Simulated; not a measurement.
## The vacancy V_N in GaN (P6_3mc) at charge +2

How does the lattice of GaN (P6_3mc) respond to V_N at charge +2, and which states lie at the filling edge? The model is a cell of 72 host atoms with 1 N taken out.

Main program and level: unnamed code; plane-wave PAW DFT, r2SCAN and HSE06; relaxation and single points of a defect supercell at fixed charge in a uniform background.

## (1) The structure

The cell holds 71 atoms: 36 Ga and 35 N. Cell: a = 9.549 Å, b = 9.549 Å, c = 10.367 Å, α = 90.0°, β = 90.0°, γ = 120.0°. It derives from GaN (space group P6_3mc). Nearest the centre at fractional (0.556, 0.444, 0.438): Ga26 at 1.95 Å, Ga57 at 1.95 Å, Ga34 at 1.95 Å, Ga33 at 1.95 Å, N28 at 3.18 Å, N59 at 3.18 Å, N35 at 3.18 Å, N32 at 3.18 Å. The cell carries charge +2.

Coordinates:

```xyz
71
Lattice="9.5493 0.0000 0.0000 -4.7746 8.2699 0.0000 0.0000 0.0000 10.3672" Properties=species:S:1:pos:R:3 pbc="T T T"
Ga    1.5915    0.9189    2.5871
Ga    0.0000    1.8377    5.1789
N     1.5915    0.9189    4.5403
N     0.0000    1.8377    1.9485
Ga    1.5915    0.9189    7.7707
Ga    0.0000    1.8377   10.3625
N     1.5915    0.9189    9.7239
N     0.0000    1.8377    7.1321
Ga    0.0000    3.6755    2.5871
Ga   -1.5916    4.5944    5.1789
N     0.0000    3.6755    4.5403
N    -1.5916    4.5944    1.9485
Ga    0.0000    3.6755    7.7707
Ga   -1.5916    4.5944   10.3625
N     0.0000    3.6755    9.7239
N    -1.5916    4.5944    7.1321
Ga   -1.5916    6.4322    2.5871
Ga   -3.1831    7.3510    5.1789
N    -1.5916    6.4322    4.5403
N    -3.1831    7.3510    1.9485
Ga   -1.5916    6.4322    7.7707
Ga   -3.1831    7.3510   10.3625
N    -1.5916    6.4322    9.7239
N    -3.1831    7.3510    7.1321
Ga    4.7747    0.9189    2.5871
Ga    3.1831    1.8377    5.1789
N     4.7747    0.9189    4.5403
N     3.1831    1.8377    1.9485
Ga    4.7747    0.9189    7.7707
Ga    3.1831    1.8377   10.3625
N     4.7747    0.9189    9.7239
N     3.1831    1.8377    7.1321
Ga    3.1832    3.6755    2.5871
Ga    1.5915    4.5944    5.1789
N     1.5915    4.5944    1.9485
Ga    3.1832    3.6755    7.7707
Ga    1.5915    4.5944   10.3625
N     3.1832    3.6755    9.7239
N     1.5915    4.5944    7.1321
Ga    1.5916    6.4322    2.5871
Ga    0.0000    7.3510    5.1789
N     1.5916    6.4322    4.5403
N     0.0000    7.3510    1.9485
Ga    1.5916    6.4322    7.7707
Ga    0.0000    7.3510   10.3625
N     1.5916    6.4322    9.7239
N     0.0000    7.3510    7.1321
Ga    7.9577    0.9189    2.5871
Ga    6.3662    1.8377    5.1789
N     7.9577    0.9189    4.5403
N     6.3662    1.8377    1.9485
Ga    7.9577    0.9189    7.7707
Ga    6.3662    1.8377   10.3625
N     7.9577    0.9189    9.7239
N     6.3662    1.8377    7.1321
Ga    6.3662    3.6755    2.5871
Ga    4.7746    4.5944    5.1789
N     6.3662    3.6755    4.5403
N     4.7746    4.5944    1.9485
Ga    6.3662    3.6755    7.7707
Ga    4.7746    4.5944   10.3625
N     6.3662    3.6755    9.7239
N     4.7746    4.5944    7.1321
Ga    4.7746    6.4322    2.5871
Ga    3.1831    7.3510    5.1789
N     4.7746    6.4322    4.5403
N     3.1831    7.3510    1.9485
Ga    4.7746    6.4322    7.7707
Ga    3.1831    7.3510   10.3625
N     4.7746    6.4322    9.7239
N     3.1831    7.3510    7.1321
```

The host's dielectric constants go in as inputs: (5.84, 5.84, 6.02) for the electrons alone, (10.10, 10.10, 11.18) with the ions, computed on the host (DFPT, PBEsol).

The cell's shortest repeat is 9.5 Å.

Spin is on, and the cell's moment is fixed at 1 μB.

## (2) Relaxing the atoms, r2SCAN

Each atom starts 0.05 Å or so off its site in a random direction: a symmetric start keeps its symmetry, and would miss off-centre moves and Jahn–Teller distortions. Forces are taken at one point at (¼, ¼, ¼). The cell holds 2 electrons fewer than the neutral one, with a uniform background that keeps it neutral on the whole. The electron count is odd, so at least one spin is unpaired; this run locks the moment at 1 μB.

Input file qp2_M1.relax/input.yaml:

```yaml
crystal:
  lattice:
    - [3.18308641, 0.0, 0.0]
    - [-1.5915432, 2.75663369, 0.0]
    - [0.0, 0.0, 5.18358056]
  atoms:
    - { symbol: Ga, position: [0.666667, 0.333333, 0.499108] }
    - { symbol: Ga, position: [0.333333, 0.666667, 0.999108] }
    - { symbol: "N", position: [0.666667, 0.333333, 0.875892] }
    - { symbol: "N", position: [0.333333, 0.666667, 0.375892] }
  supercell: [3, 3, 2]
  defects: [{ vacancy: 34 }]
total_charge: 2
basis:
  ecutwfc: 500
  xc_grid: 2
hamiltonian:
  xc: r2scan
kpoints:
  mp_grid: { grid: [1, 1, 1], shift: [0.25, 0.25, 0.25] }
magnetization:
  spin_polarized: true
  initial_magnetization: 1
  spin_locking: { lock_magnetization: hard }
scf:
  occupations: { method: fixed }
  max_iter: 60
output:
  forces: true
  charged_corrections:
    epsilon: [5.84, 5.84, 6.02]
    static_epsilon: [10.1, 10.1, 11.18]
    defect_position: [0.555556, 0.444444, 0.437946]
relax:
  f_tol: 0.02
  max_steps: 60
  random_displacement: { amplitude: 0.05, seed: 2140 }
checkpoint:
  write: "../qp2_M1.relax.run"
  compress: false
  write_wavefunctions: true
  write_every: 100000
```

Started as:

```sh
dft run input.yaml --threads 32 --pin off --max-ram 84787MiB --backend cuda --events-out ev --progress --plain --runs-dir out --max-vram 78GiB
```

Numbers of over 12 decimals in the logs are rounded to 6 here.

The log of the run:

```text
[... repeated set-up lines and file paths are left out, and long positions are rounded to six places ...]
Warning: This run holds its total moment fixed (magnetization.spin_locking.lock_magnetization: hard) and mixes its density by anderson or broyden (scf.mixing.algorithm, typed or taken by auto). [...]
Engine: dft, aarch64-unknown-linux-gnu
Pseudopotentials: kind: paw
Pseudopotential: Ga, paw, valence charge 13, recommended cutoff 500 eV (meta_gga), Ga.paw
Pseudopotential: N, paw, valence charge 5, recommended cutoff 500 eV (meta_gga), N.paw
Functional definition: r2SCAN
  parameter k0 = 0.174
  parameter k1 = 0.065
  parameter a1 = 4.9479
  exchange = r2scan_x(k0 = k0, k1 = k1, a1 = a1)
  correlation = r2scan_c
[...]
Crystal: 71 atoms, lattice volume = 818.710 Å³
Basis set: ecut = 500 eV, 20899 PW (Γ), exchange–correlation on 144×144×160 points (8 copies of the dense FFT grid, shifted against one another)
Bands: 392, of which v1, the nominal top of the filled ones, is band 321 counted from 1 (320 counted from 0)
Symmetry: 1 space group operations
k-points: 1
Non-local potential: Ga, projectors of the file, l = 0: 2, l = 1: 2, l = 2: 3, l = 3: 1
Non-local potential: N, projectors of the file, l = 0: 2, l = 1: 2, l = 2: 1
PAW form: soft (Blöchl's): semilocal exchange-correlation on the pseudo side does not see the compensation charge
PAW frozen core: Ga, regenerated for the run's functional (the file was generated under x = pbe(κ = 0.804, μ = 0.219515), c = pbe(β = 0.066725))
PAW frozen core: N, regenerated for the run's functional (the file was generated under x = pbe(κ = 0.804, μ = 0.219515), c = pbe(β = 0.066725))
PAW one-centre angular grid: Ga, 590 points (default); XC on 160 Gauss nodes
PAW one-centre angular grid: N, 302 points (default); XC on 160 Gauss nodes
Initial density: superposition of atomic densities (chi_scale 0.1, normalization cell, long waves kept (reshape's long-wave potential 0.23 eV rms))
Starting moments: Σ|m| = 1 μB on 71 of 71 sites
Initial wavefunctions: pseudopotential atomic-orbital guess
[...]
Functional: x = r2scan, c = r2scan; τ floored in thin density (d = 2e-4 eV/Å³)
SCF iter   1: F=—  HF=-150000.937224 eV  |Δ(HF+E_count)|=         —  Δρ=5.76e-2 (↑5.59e-2 ↓5.76e-2)  dr2=8.96e1  dr2_τ=2.59e0  dr2_m=5.19e-2  M=1.000 μB ∫|m|=1.055 μB  Hψ=2229
preconditioner: auto → Resta (q_TF=auto, 2.619 Å⁻¹)  ε∞=4.3  [insulator: Δε(μ)=0.910 eV  Ē_g=18.010 eV  n_scr=236 (ndim 8)  ℏωp=32.9 eV  f_vac=0.000  ε∞_Penn≈4.3]
spin=Collinear: Resta preconditioning applied to the charge; magnetization (m = ρ↑ − ρ↓) channel mixes plain (no charge-response kernel on spin).
SCF iter   2: F=—  HF=-149984.841456 eV  |Δ(HF+E_count)|=    1.61e1  Δρ=3.49e-2 (↑3.49e-2 ↓3.45e-2)  dr2=3.06e1  dr2_τ=1.48e-1  dr2_m=1.42e-3  M=1.000 μB ∫|m|=1.149 μB  Hψ=1506  κ⁻¹=1.0e0(r=1)
[...]
SCF iter  15: F=-149981.593859 eV  HF=-149981.593858 eV  |Δ(HF+E_count)|=   1.05e-6  Δρ=6.43e-6 (↑5.76e-6 ↓6.43e-6)  dr2=7.88e-7  dr2_τ=4.95e-9  dr2_m=1.75e-8  M=1.000 μB ∫|m|=1.171 μB  Hψ=1995
SCF 1 converged in 15 iterations: F = -149981.593859 eV  dr2 = 7.88e-7
  greatest PAW one-centre occupation: 0.995 electrons in one spin orbital (limit 2), on the Ga atom at site 56 (counted from 0), in its partial waves of l = 2
relax step   1: F+E_penalty+E_count = -149981.59385885 eV  Δ(F+E_penalty+E_count) = +0.000e0 eV  max|allowed force component| = 2.085e0 eV/Å  Δτ_max = 0.0000 Å  (15 SCF iters, dr2 threshold 1.00e-5 eV, accepted)
[... the SCF cycles and remarks between the steps are left out from here to the last step ...]
relax step   2: F+E_penalty+E_count = -149983.34628910 eV  Δ(F+E_penalty+E_count) = -1.752e0 eV  max|allowed force component| = 1.051e0 eV/Å  Δτ_max = 0.1347 Å  (8 SCF iters, dr2 threshold 1.00e-4 eV, accepted)
relax step   3: F+E_penalty+E_count = -149983.82200017 eV  Δ(F+E_penalty+E_count) = -4.757e-1 eV  max|allowed force component| = 7.790e-1 eV/Å  Δτ_max = 0.1950 Å  (8 SCF iters, dr2 threshold 6.90e-5 eV, accepted)
relax step   4: F+E_penalty+E_count = -149983.99728996 eV  Δ(F+E_penalty+E_count) = -1.753e-1 eV  max|allowed force component| = 1.187e-1 eV/Å  Δτ_max = 0.0926 Å  (7 SCF iters, dr2 threshold 1.00e-4 eV, accepted)
relax step   5: F+E_penalty+E_count = -149983.99981347 eV  Δ(F+E_penalty+E_count) = -2.524e-3 eV  max|allowed force component| = 1.928e-2 eV/Å  Δτ_max = 0.0197 Å  (8 SCF iters, dr2 threshold 8.80e-7 eV, accepted)
[...]
SCF 6 converged in 3 iterations: F = -149983.999814 eV  dr2 = 1.89e-8
relax step   6: F+E_penalty+E_count = -149983.99981357 eV  Δ(F+E_penalty+E_count) = -1.022e-7 eV  max|allowed force component| = 1.932e-2 eV/Å  Δτ_max = 0.0000 Å  (3 SCF iters, accepted)
[...]
iter 1 solved again at ethr=2.99e-12 eV; its pass at ethr=3.10e-3 eV (dr2=1.91e-8 eV) is discarded
SCF iter   1: F=—  HF=-149983.999814 eV  |Δ(HF+E_count)|=         —  Δρ=9.87e-7 (↑9.87e-7 ↓9.43e-7)  dr2=1.89e-8  dr2_τ=1.14e-10  dr2_m=1.42e-10  M=1.000 μB ∫|m|=1.100 μB  Hψ=2817
[...]
SCF iter   2: F=-149983.999814 eV  HF=-149983.999814 eV  |Δ(HF+E_count)|=   2.47e-9  Δρ=7.30e-7 (↑7.24e-7 ↓7.30e-7)  dr2=1.14e-8  dr2_τ=3.80e-11  dr2_m=7.77e-12  M=1.000 μB ∫|m|=1.100 μB  Hψ=1433
SCF 7 converged in 2 iterations: F = -149983.999814 eV  dr2 = 1.14e-8
[...]
NSCF: frozen V_eff on 1 k-points
the band table was solved once a step of the walk had ended and its energy, with any forces and stress, was formed, with the checks that follow a solve (2891 applications of the Hamiltonian). They found nothing against the state; [...]
SCF converged after 2 iterations
Stability not checked: this state was not tested for a lower state beside it, because the mixer in use, unlike msr1, does not test its closes by its own steps (another_mixer; see scf.mixing.algorithm and scf.lower_state_search)
Magnetization: 1.0000 μB (321.0000 up, 320.0000 down)
Absolute magnetization: 1.1070 μB (∫|ρ↑−ρ↓|, with the PAW one-centre terms)
Spin contamination: 0.0029 ħ² per cell (⟨S²⟩ above its minimum at these occupations)
Per-site moments (μB) at R_I (Å): [(-5.481452824271443e-5, 0.796761), (6.699586875639875e-5, 0.799862), (0.044163, 0.782958), [... 6 left out ...]
Free energy (F): -149983.999814 eV
Harris-Foulkes:  -149983.999814 eV  (|F-HF|=3.26e-9)
Internal energy: -149983.999814 eV  (E = F + TS)
E sigma→0 (E₀):  -149983.999814 eV
Fermi energy:    9.580016 (↑ 9.580016, ↓ 9.044404) eV
--- Per-component energies (eV) ---
  E_band       = -629.629714
  E_kinetic    = 8733.176525
  E_local      = -71007.053105  (includes V_loc(G=0)·N_el)
  E_nonlocal   = 17097.485547
  E_hartree    = 32790.296241
  E_xc         = -4303.531323
  E_vxc        = -5056.873266  (∫ρ·V_xc dr)
  E_paw        = -76806.761970  (= ΣΔE_a)
  E_vpaw       = -16252.932979  (= ΣTr[D̂ρ^β])
  E_aug_tail   = -0.000821  (compensation charges beyond the density's cutoff)
  E_vtau       = 275.976750  (kinetic-family band-sum trace: ∫τ·v_τ [+ j·A + Jᵃ·Aᵃ] dr)
  E_ewald      = -56463.065633
  E_core_change = -24.545275  (= ΣΔE_core)
  E_smearing   = -0.000000  (= −TS)
  E_closure    = -0.000000  (closes the sum)
  E_deformation_potential = 35.886472  (in the stress; not in F)
  Σ components = -149983.999814   (vs F -149983.999814, Δ=0.00e0)
--- Forces (eV/Å), atoms counted from 1 ---
  atom   1  Ga    -0.00115492    -0.00285291    -0.00236402
  atom   2  Ga     0.00363842     0.00280659    -0.00656578
  [... 4 atoms left out ...]
  [... 65 more lines of this table ...]
  max |Σ_I F_I| component: 6.86e-3 eV/Å
--- Charged-cell corrections in eV (Makov–Payne, q = +2.000 e, ε = [10.100, 10.100, 11.180]) ---
  F (periodic)     = -149983.999814  (uncorrected; the corrections below are reported, never added to it)
  E_corr1          = +0.839777  (monopole, q²α_M/2ε̄L, of the cell on which ε is isotropic)
  F Makov-Payne    = -149983.160036  (F + E_corr1; no measured alignment; for a localised charge, not one spread in a band: unchecked)
  no potential alignment in this run, which stands beside a crystal: run the host's input off dft write-host-input, and read the two finished runs by dft place-levels (neither reads a slab, a wire or a sheet, whose cell leaves a vacuum)
--- Band table (eV) ---
  k-point 0 ↑: bands = ["-7.2671", "-7.0988", "-7.0589", "-6.9912", "-6.8478", "-6.7839", "-6.7625", "-6.7387", "-6.6940", "-6.6376", [... rest cut ...]
  k-point 0 ↓: bands = ["-7.2442", "-7.0708", "-7.0368", "-6.9687", "-6.8271", "-6.7684", "-6.7344", "-6.7103", "-6.6533", "-6.6096", [... rest cut ...]
--- Relaxed structure (6 steps of the walk, 6 accepted, 0 SCFs on fresh bases) ---
  F+E_penalty+E_count = -149983.99981357 eV   max|allowed force component| = 1.932e-2 eV/Å
  atoms:
    - { symbol: Ga, position: [0.220156, 0.109911, 0.248661] }
    - { symbol: Ga, position: [0.108584, 0.220572, 0.501489] }
    [... 4 atoms left out ...]
  [... 65 more lines of this table ...]
```

Wall time 8.7 s (1 × NVIDIA GB200 with 32 threads of Arm Neoverse V2, shared host); peak memory 2.4 GiB; 29 s of CPU time.

Step by step:

```tsv
step	energy less that of the first step (eV)	largest force component (eV/Å)
1	0.0000	2.0850
2	-1.7524	1.0509
3	-2.2281	0.7790
4	-2.4034	0.1187
5	-2.4060	0.0193
6	-2.4060	0.0193
```

The atoms that moved most (Å, from the sites as typed, ahead of the random displacement, the mean shift of all atoms taken out):

```tsv
atom	dx	dy	dz	length
Ga33	-0.001	0.003	-0.259	0.259
Ga26	0.000	-0.179	0.071	0.193
Ga57	0.151	0.090	0.071	0.189
Ga34	-0.135	0.075	0.063	0.167
Ga37	-0.024	0.010	-0.034	0.043
Ga30	-0.005	-0.018	-0.032	0.037
Ga61	0.010	0.011	-0.032	0.036
Ga29	0.024	-0.008	0.016	0.030
```

The largest force component ends at 0.0193 eV/Å, within the tolerance of 0.02 eV/Å. The energy fell by 2.41 eV, counted from the randomly displaced start.

Neighbours of the ideal centre at the end:

```tsv
atom	distance (Å)
Ga34	2.113
Ga57	2.131
Ga26	2.145
Ga33	2.208
N42	3.170
N58	3.170
N66	3.173
N59	3.173
N28	3.177
N35	3.179
N27	3.181
N11	3.181
N39	3.184
N3	3.185
N63	3.185
N32	3.191
```

## (3) Single point on the relaxed structure

The relaxed structure is kept and the sampling changed to a 2×2×2 shifted mesh. This run also reports how far each state near the gap is spread, and the spin density at the nuclei.

The sampling is now a 2×2×2 shifted mesh.

Input file qp2_M1.semi/input.yaml:

```yaml
crystal:
  checkpoint: "../qp2_M1.relax.run"
  host: checkpoint
total_charge: 2
basis:
  ecutwfc: 500
  xc_grid: 2
hamiltonian:
  xc: r2scan
kpoints:
  mp_grid: { grid: [2, 2, 2], shift: [0.5, 0.5, 0.5] }
magnetization:
  spin_polarized: true
  initial_magnetization: 1
  spin_locking: { lock_magnetization: hard }
scf:
  occupations: { method: fixed }
  max_iter: 60
output:
  forces: true
  charged_corrections:
    epsilon: [5.84, 5.84, 6.02]
    static_epsilon: [10.1, 10.1, 11.18]
    defect_position: [0.555556, 0.444444, 0.437946]
  eigenvalues: true
  eigenstates: { localisation: true }
  efg: {}
checkpoint:
  read: "../qp2_M1.relax.run"
  write: "../qp2_M1.semi.run"
  compress: false
  write_wavefunctions: false
  write_every: 100000
```

The log of the run:

```text
[...]
crystal.checkpoint: the structure is that of <dir>, a `relax` run, at its step 6: its result, under r2scan at a charge of 2 e; 71 atoms read, 0 with a starting moment; crystal.structure_sha256 for this input is
[...]
device memory: the entry about to start is reckoned to put 25.0 GiB on a device that reports 169.4 GiB free (of which the cap on the GPU budget leaves the run 78.0 GiB)
GPU FFT provider: cuFFT
GPU libraries: cuBLAS 13.8.1, cuFFT 12.4.0, cuSOLVER 12.3.2
GPU matrix products: emulated (plane waves: as basis.precision tells), large ones in fixed point in workspaces of 1.00 GiB
Crystal: 71 atoms, lattice volume = 818.710 Å³
Basis set: ecut = 500 eV, 20899 PW (Γ), exchange–correlation on 144×144×160 points (8 copies of the dense FFT grid, shifted against one another)
Bands: 392, of which v1, the nominal top of the filled ones, is band 321 counted from 1 (320 counted from 0)
Symmetry: 1 space group operations
[...]
k-points: 4 of 8 (time reversal used)
[...]
Stability of the state it starts from, as read at its close in the collinear treatment: not read, because the mixer in use, unlike msr1, does not test its closes by its own steps (another_mixer); its run was given moments
Starting moments: Σ|m| = 1 μB on 71 of 71 sites; this step starts from the density that it was given
[...]
GPU buffer pool allocated for 414720 grid points (all kernels)
GPU transforms: local potential: pruned to the plane-wave sphere, on 72×72×75; band sums: pruned to the plane-wave sphere, on 72×72×80
[...]
SCF iter  10: F=-149982.606249 eV  HF=-149982.606249 eV  |Δ(HF+E_count)|=   7.28e-8  Δρ=1.40e-6 (↑1.38e-6 ↓1.40e-6)  dr2=3.90e-8  dr2_τ=2.77e-10  dr2_m=6.04e-10  M=1.000 μB ∫|m|=1.083 μB  Hψ=6988
SCF 1 converged in 10 iterations: F = -149982.606249 eV  dr2 = 3.90e-8
[...]
this state was not tested for a lower state beside it, because the mixer in use, unlike msr1, does not test its closes by its own steps (another_mixer; see scf.mixing.algorithm and scf.lower_state_search)
SCF converged after 10 iterations
Magnetization: 1.0000 μB (321.0000 up, 320.0000 down)
Absolute magnetization: 1.0893 μB (∫|ρ↑−ρ↓|, with the PAW one-centre terms)
[...]
Per-site moments (μB) at R_I (Å): [(-4.571799424012906e-5, 0.796761), (6.376540458128689e-5, 0.799862), (0.024962, 0.782958), [... 6 left out ...]
Free energy (F): -149982.606249 eV
[...]
Internal energy: -149982.606249 eV  (E = F + TS)
E sigma→0 (E₀):  -149982.606249 eV
Fermi energy:    9.594985 (↑ 9.594985, ↓ 9.252741) eV
[...]
--- Forces (eV/Å), atoms counted from 1 ---
  atom   1  Ga    -0.00996832    -0.00314194    -0.01166660
  atom   2  Ga    -0.00113166    -0.00171167     0.00617129
  [... 4 atoms left out ...]
  [... 65 more lines of this table ...]
  max |Σ_I F_I| component: 7.32e-3 eV/Å
--- PAW observables at the nuclei: V_zz in 10²¹ V/m², potentials from the cell's mean, atoms counted from 1 ---
  [...]
F Makov-Payne    = n/a  (the rows are of the electrons' constant alone; dft place-levels tells what screens the charge)
[...]
--- Band table (eV; the first three rows and the last of 8) ---
[...]
```

Wall time 8.1 s (1 × NVIDIA GB200 with 32 threads); peak memory 2.6 GiB.

Under r2SCAN at a 2×2×2 shifted mesh the largest force component on this structure is 0.06 eV/Å.

From eigenstates.tsv, first k-point; energies on the run's zero. The participation number counts the atoms that a state is spread over, of 71; bands count from 0.

```tsv
spin	band	energy (eV)	occupation	participation	largest share on	share
down	314	8.636	1.00	39.4	N71	0.06
down	315	8.732	1.00	40.9	N46	0.05
down	316	8.749	1.00	39.9	N62	0.06
down	317	8.815	1.00	37.5	N12	0.05
down	318	9.003	1.00	41.7	N50	0.04
down	319	9.066	1.00	38.0	N23	0.05
down	320	10.537	0.00	12.5	Ga34	0.15
down	321	12.723	0.00	14.5	Ga57	0.18
down	322	13.054	0.00	13.2	Ga33	0.23
down	323	13.138	0.00	12.7	Ga34	0.21
down	324	13.610	0.00	44.6	Ga57	0.08
up	315	8.719	1.00	40.7	N46	0.05
up	316	8.736	1.00	39.4	N62	0.06
up	317	8.803	1.00	37.7	N12	0.05
up	318	8.990	1.00	41.4	N50	0.04
up	319	9.055	1.00	37.5	N23	0.05
up	320	9.595	1.00	14.5	Ga34	0.14
up	321	12.457	0.00	11.2	Ga57	0.20
up	322	12.809	0.00	13.0	Ga34	0.20
up	323	12.848	0.00	11.9	Ga33	0.23
up	324	13.519	0.00	55.1	Ga57	0.06
up	325	14.133	0.00	50.8	Ga26	0.06
```

Under r2SCAN at the first k-point of a 2×2×2 shifted mesh, the highest filled state is spin up, spread over 14 of 71 atoms, and the lowest empty one, 0.94 eV above it, is spin down, spread over 12 of 71 atoms.

The largest moments in the atoms' spheres: N39 0.03, N63 0.03, N32 0.03, N3 0.03, N66 0.03, N42 0.02 μB.

Contact couplings A = (2/3) μ0 ge μB gN μN ρs / (2S h), for each element's most abundant magnetic isotope:

```tsv
atom	isotope	distance from the centre (Å)	contact spin density (e/Å³)	A (MHz)
Ga34	69Ga	2.11	0.673	107.3
Ga57	69Ga	2.13	0.450	71.7
Ga26	69Ga	2.15	0.434	69.2
Ga36	69Ga	3.24	0.279	44.5
Ga10	69Ga	4.90	0.192	30.6
Ga41	69Ga	4.90	0.192	30.6
Ga33	69Ga	2.21	-0.140	-22.2
Ga18	69Ga	4.90	0.136	21.8
Ga44	69Ga	4.55	-0.0270	-4.3
Ga13	69Ga	4.56	-0.0270	-4.3
```

(Continued in part 2 of 2.)

[Logs are printed without paths, hosts, clocks, repeated set-up lines and the standing remarks that a program may print on its own settings, such as how far it seeks lower states.]

[Hosts, paths, dates, database ids (printed as entryN), source tags and the programs' standing remarks are cut or masked in the printed files.]

[A defect's name tells the site on which it was built; relaxed atoms can leave that site.]

[For some hosts the program warned that the k-mesh of the response run may be too coarse for force constants and the static dielectric constant; such warnings are not shown here.]
